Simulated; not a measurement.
# CsEuCl3: parallel and opposed starts

Wanted: the moments of CsEuCl3 and the energy of each order that was tried.

Method: PBEsol with U = 6 eV on Eu f; plane-wave spin-polarised DFT, collinear, default PAW files, self-consistent single point.

Report form: the programs' logs are mostly left out.

**1. Set-up**

The structure is cubic, space group Pm-3m (No. 221). Conventional cell: a = 5.633 Å, b = 5.633 Å, c = 5.633 Å, α = 90.00°, β = 90.00°, γ = 90.00°. Nearest to Cs lie 12 Cl at 3.98 Å. Nearest to Eu lie 6 Cl at 2.82 Å. Cl has 2 Eu at 2.82 Å and 4 Cs at 3.98 Å nearest. Farther neighbours and most contacts between anions are not listed.

**2. Order 1, typed as ferro +**

The density is converged from the given moments; the state reached depends on that start.

All moments start parallel, the simplest order.

Input file input.yaml:

```yaml
crystal:
  lattice:
    - [5.6331400167, 0.0, 0.0]
    - [0.0, 5.6331400167, 0.0]
    - [0.0, 0.0, 5.6331400167]
  atoms:
    - { symbol: Cs, position: [0.0, 0.0, 0.0] }
    - { symbol: Eu, position: [0.5, 0.5, 0.5], spin: 7.0 }
    - { symbol: Cl, position: [0.5, 0.5, 0.0] }
    - { symbol: Cl, position: [0.5, 0.0, 0.5] }
    - { symbol: Cl, position: [0.0, 0.5, 0.5] }
magnetization:
  spin_polarized: true
kpoints:
  mp_grid: { grid: [6, 6, 6] }
hamiltonian:
  xc: pbesol
  hubbard:
    sites: [{ species: Eu, l: f, u_eff: 6.0 }]
    projectors: ortho-atomic
scf:
  occupations: { method: fermi_dirac, width: 0.05 }
  lower_state_search: "off"
checkpoint:
  write: ground.run
  compress: false
  write_wavefunctions: false
  write_every: 100000
```

Run with:

```
> dft run input.yaml --threads 4 --pin off --max-ram 8192MiB --backend cpu --events-out ev --progress --plain --runs-dir out
```

Elapsed: 8.8 s, on 4 threads of Arm Neoverse V1, shared host; peak memory 0.66 GiB.

Site moment by atom:

```tsv
atom	site moment (μB)
Cs1	0.00
Eu2	6.85
Cl3	-0.01
Cl4	-0.01
Cl5	-0.01
```

The run ends ferromagnetic, with moments up to 6.85 μB.

**3. Start 2: antiferro q=(1/2,1/2,1/2) +−**

Wavevectors q are in fractions of the reciprocal vectors of the first cell as typed.

Opposed moments come next; the k mesh has the same density, so that energies compare.

This order needs a doubled cell of 10 atoms.

input.yaml, the sections that differ from step 2:

```yaml
crystal:
  lattice:
    - [11.2662800334, 0.0, 0.0]
    - [5.6331400167, 5.6331400167, 0.0]
    - [5.6331400167, 0.0, 5.6331400167]
  atoms:
    - { symbol: Cs, position: [0.0, 0.0, 0.0] }
    - { symbol: Cs, position: [0.5, 0.0, 0.0] }
    - { symbol: Eu, position: [0.75, 0.5, 0.5], spin: 7.0 }
    - { symbol: Eu, position: [0.25, 0.5, 0.5], spin: -7.0 }
    - { symbol: Cl, position: [0.0, 0.5, 0.0] }
    - { symbol: Cl, position: [0.5, 0.5, 0.0] }
    - { symbol: Cl, position: [0.0, 0.0, 0.5] }
    - { symbol: Cl, position: [0.5, 0.0, 0.5] }
    - { symbol: Cl, position: [0.5, 0.5, 0.5] }
    - { symbol: Cl, position: [0.0, 0.5, 0.5] }
kpoints:
  mp_grid: { grid: [3, 6, 6] }
# magnetization, hamiltonian, scf, checkpoint: as in step 2
```

Run time: 9.5 s. Hardware: 4 threads; peak memory 1.3 GiB.

Site moment by atom:

```tsv
atom	site moment (μB)
Cs1	0.00
Cs2	0.00
Eu3	6.85
Eu4	-6.85
Cl5	0.00
Cl6	0.00
Cl7	0.00
Cl8	0.00
Cl9	0.00
Cl10	0.00
```

The run ends antiferromagnetic, with moments up to 6.85 μB.

**4. Start 3: antiferro q=(0,0,1/2) +−**

This order needs a doubled cell of 10 atoms.

This run holds the same structure in another cell (a 11.266 → 5.633 Å, b 7.966 → 5.633 Å, c 7.966 → 11.266 Å, α 60.0 → 90.0°, β 45.0 → 90.0°, γ 45.0 → 90.0°).

input.yaml, the sections that differ from step 3:

```yaml
crystal:
  lattice:
    - [5.6331400167, 0.0, 0.0]
    - [0.0, 5.6331400167, 0.0]
    - [0.0, 0.0, 11.2662800334]
  atoms:
    - { symbol: Cs, position: [0.0, 0.0, 0.0] }
    - { symbol: Cs, position: [0.0, 0.0, 0.5] }
    - { symbol: Eu, position: [0.5, 0.5, 0.25], spin: 7.0 }
    - { symbol: Eu, position: [0.5, 0.5, 0.75], spin: -7.0 }
    - { symbol: Cl, position: [0.5, 0.5, 0.0] }
    - { symbol: Cl, position: [0.5, 0.5, 0.5] }
    - { symbol: Cl, position: [0.5, 0.0, 0.25] }
    - { symbol: Cl, position: [0.5, 0.0, 0.75] }
    - { symbol: Cl, position: [0.0, 0.5, 0.25] }
    - { symbol: Cl, position: [0.0, 0.5, 0.75] }
kpoints:
  mp_grid: { grid: [6, 6, 3] }
# magnetization, hamiltonian, scf, checkpoint: as in step 3
```

Elapsed: 16 s, on 4 threads; peak memory 1.5 GiB; 64 s of CPU time.

Site moment by atom:

```tsv
atom	site moment (μB)
Cs1	0.00
Cs2	0.00
Eu3	6.85
Eu4	-6.85
Cl5	0.00
Cl6	0.00
Cl7	-0.01
Cl8	0.01
Cl9	-0.01
Cl10	0.01
```

The run ends antiferromagnetic, with moments up to 6.85 μB.

**5. Order 4, typed as antiferro q=(0,1/2,1/2) +−**

The cell is doubled to 10 atoms to hold this order.

This run holds the same structure in another cell (b 5.633 → 11.266 Å, c 11.266 → 7.966 Å, α 90.0 → 45.0°).

input.yaml, the sections that differ from step 4:

```yaml
crystal:
  lattice:
    - [5.6331400167, 0.0, 0.0]
    - [0.0, 11.2662800334, 0.0]
    - [0.0, 5.6331400167, 5.6331400167]
  atoms:
    - { symbol: Cs, position: [0.0, 0.0, 0.0] }
    - { symbol: Cs, position: [0.0, 0.5, 0.0] }
    - { symbol: Eu, position: [0.5, 0.0, 0.5], spin: 7.0 }
    - { symbol: Eu, position: [0.5, 0.5, 0.5], spin: -7.0 }
    - { symbol: Cl, position: [0.5, 0.25, 0.0] }
    - { symbol: Cl, position: [0.5, 0.75, 0.0] }
    - { symbol: Cl, position: [0.5, 0.75, 0.5] }
    - { symbol: Cl, position: [0.5, 0.25, 0.5] }
    - { symbol: Cl, position: [0.0, 0.0, 0.5] }
    - { symbol: Cl, position: [0.0, 0.5, 0.5] }
kpoints:
  mp_grid: { grid: [6, 3, 6] }
# magnetization, hamiltonian, scf, checkpoint: as in step 4
```

The job ended after 29 s (4 threads; peak memory 1.7 GiB; 1.9 min of CPU time).

The run ends antiferromagnetic, with moments up to 6.85 μB.

**6. The states side by side**

Lowest of the starts tried; no proof of the ground state. Ranking, by row:

```tsv
typed order	final state	order kept	energy over the lowest (meV an atom)	energy (meV a magnetic atom)	largest moment (μB)	net moment (μB a cell)	atoms
ferro +	ferromagnetic	yes	0	0	6.851	7	5
antiferro q=(0,0,1/2) +-	antiferromagnetic	yes	0.012	0.059	6.851	0	10
antiferro q=(0,1/2,1/2) +-	antiferromagnetic	yes	0.015	0.073	6.852	0	10
antiferro q=(1/2,1/2,1/2) +-	antiferromagnetic	yes	0.015	0.076	6.853	0	10
```

**7. What came out**

| Property | Result |
| --- | --- |
| lowest state found | ferromagnetic (typed ferro +) |
| largest site moment in that state | 6.85 μB |
| net moment a cell in that state | 7 μB |
| next state | antiferromagnetic, 0.0588 meV a magnetic atom higher |

Of the runs that finished, the ferromagnetic state from the start «ferro +» lies lowest, with moments up to 6.85 μB, 0.059 meV a magnetic atom below the next, an antiferromagnetic state. The two lowest states lie so close that the mesh, the functional or spin–orbit coupling could swap them. The moments on Eu change by no more than 1 % between the orders, so they keep their size.

What this leaves open: Only 4 distinct end states were reached, which is no proof of the ground state: further patterns and wavevectors are not in the ranking. The cell is a computed entry of a database, at its computed volume; whether it is the phase that this substance takes at low temperature was not checked, so the results belong to this structure alone. The program's own search for lower states was off in the run that this rests on. The 4f shell is half filled, so it carries no orbital moment to first order.

[Logs and program files are shortened in this print: banners, set-up blocks, solver, clock and traceback lines can be left out without a mark of their own.]

[Logs are printed without paths, hosts, clocks, repeated set-up lines and the standing remarks that a program may print on its own settings, such as how far it seeks lower states.]

[Hosts, paths, dates, database ids (printed as entryN), source tags and the programs' standing remarks are cut or masked in the printed files.]

[Where a cell is said to come from a database of computed structures, the database is the Materials Project.]
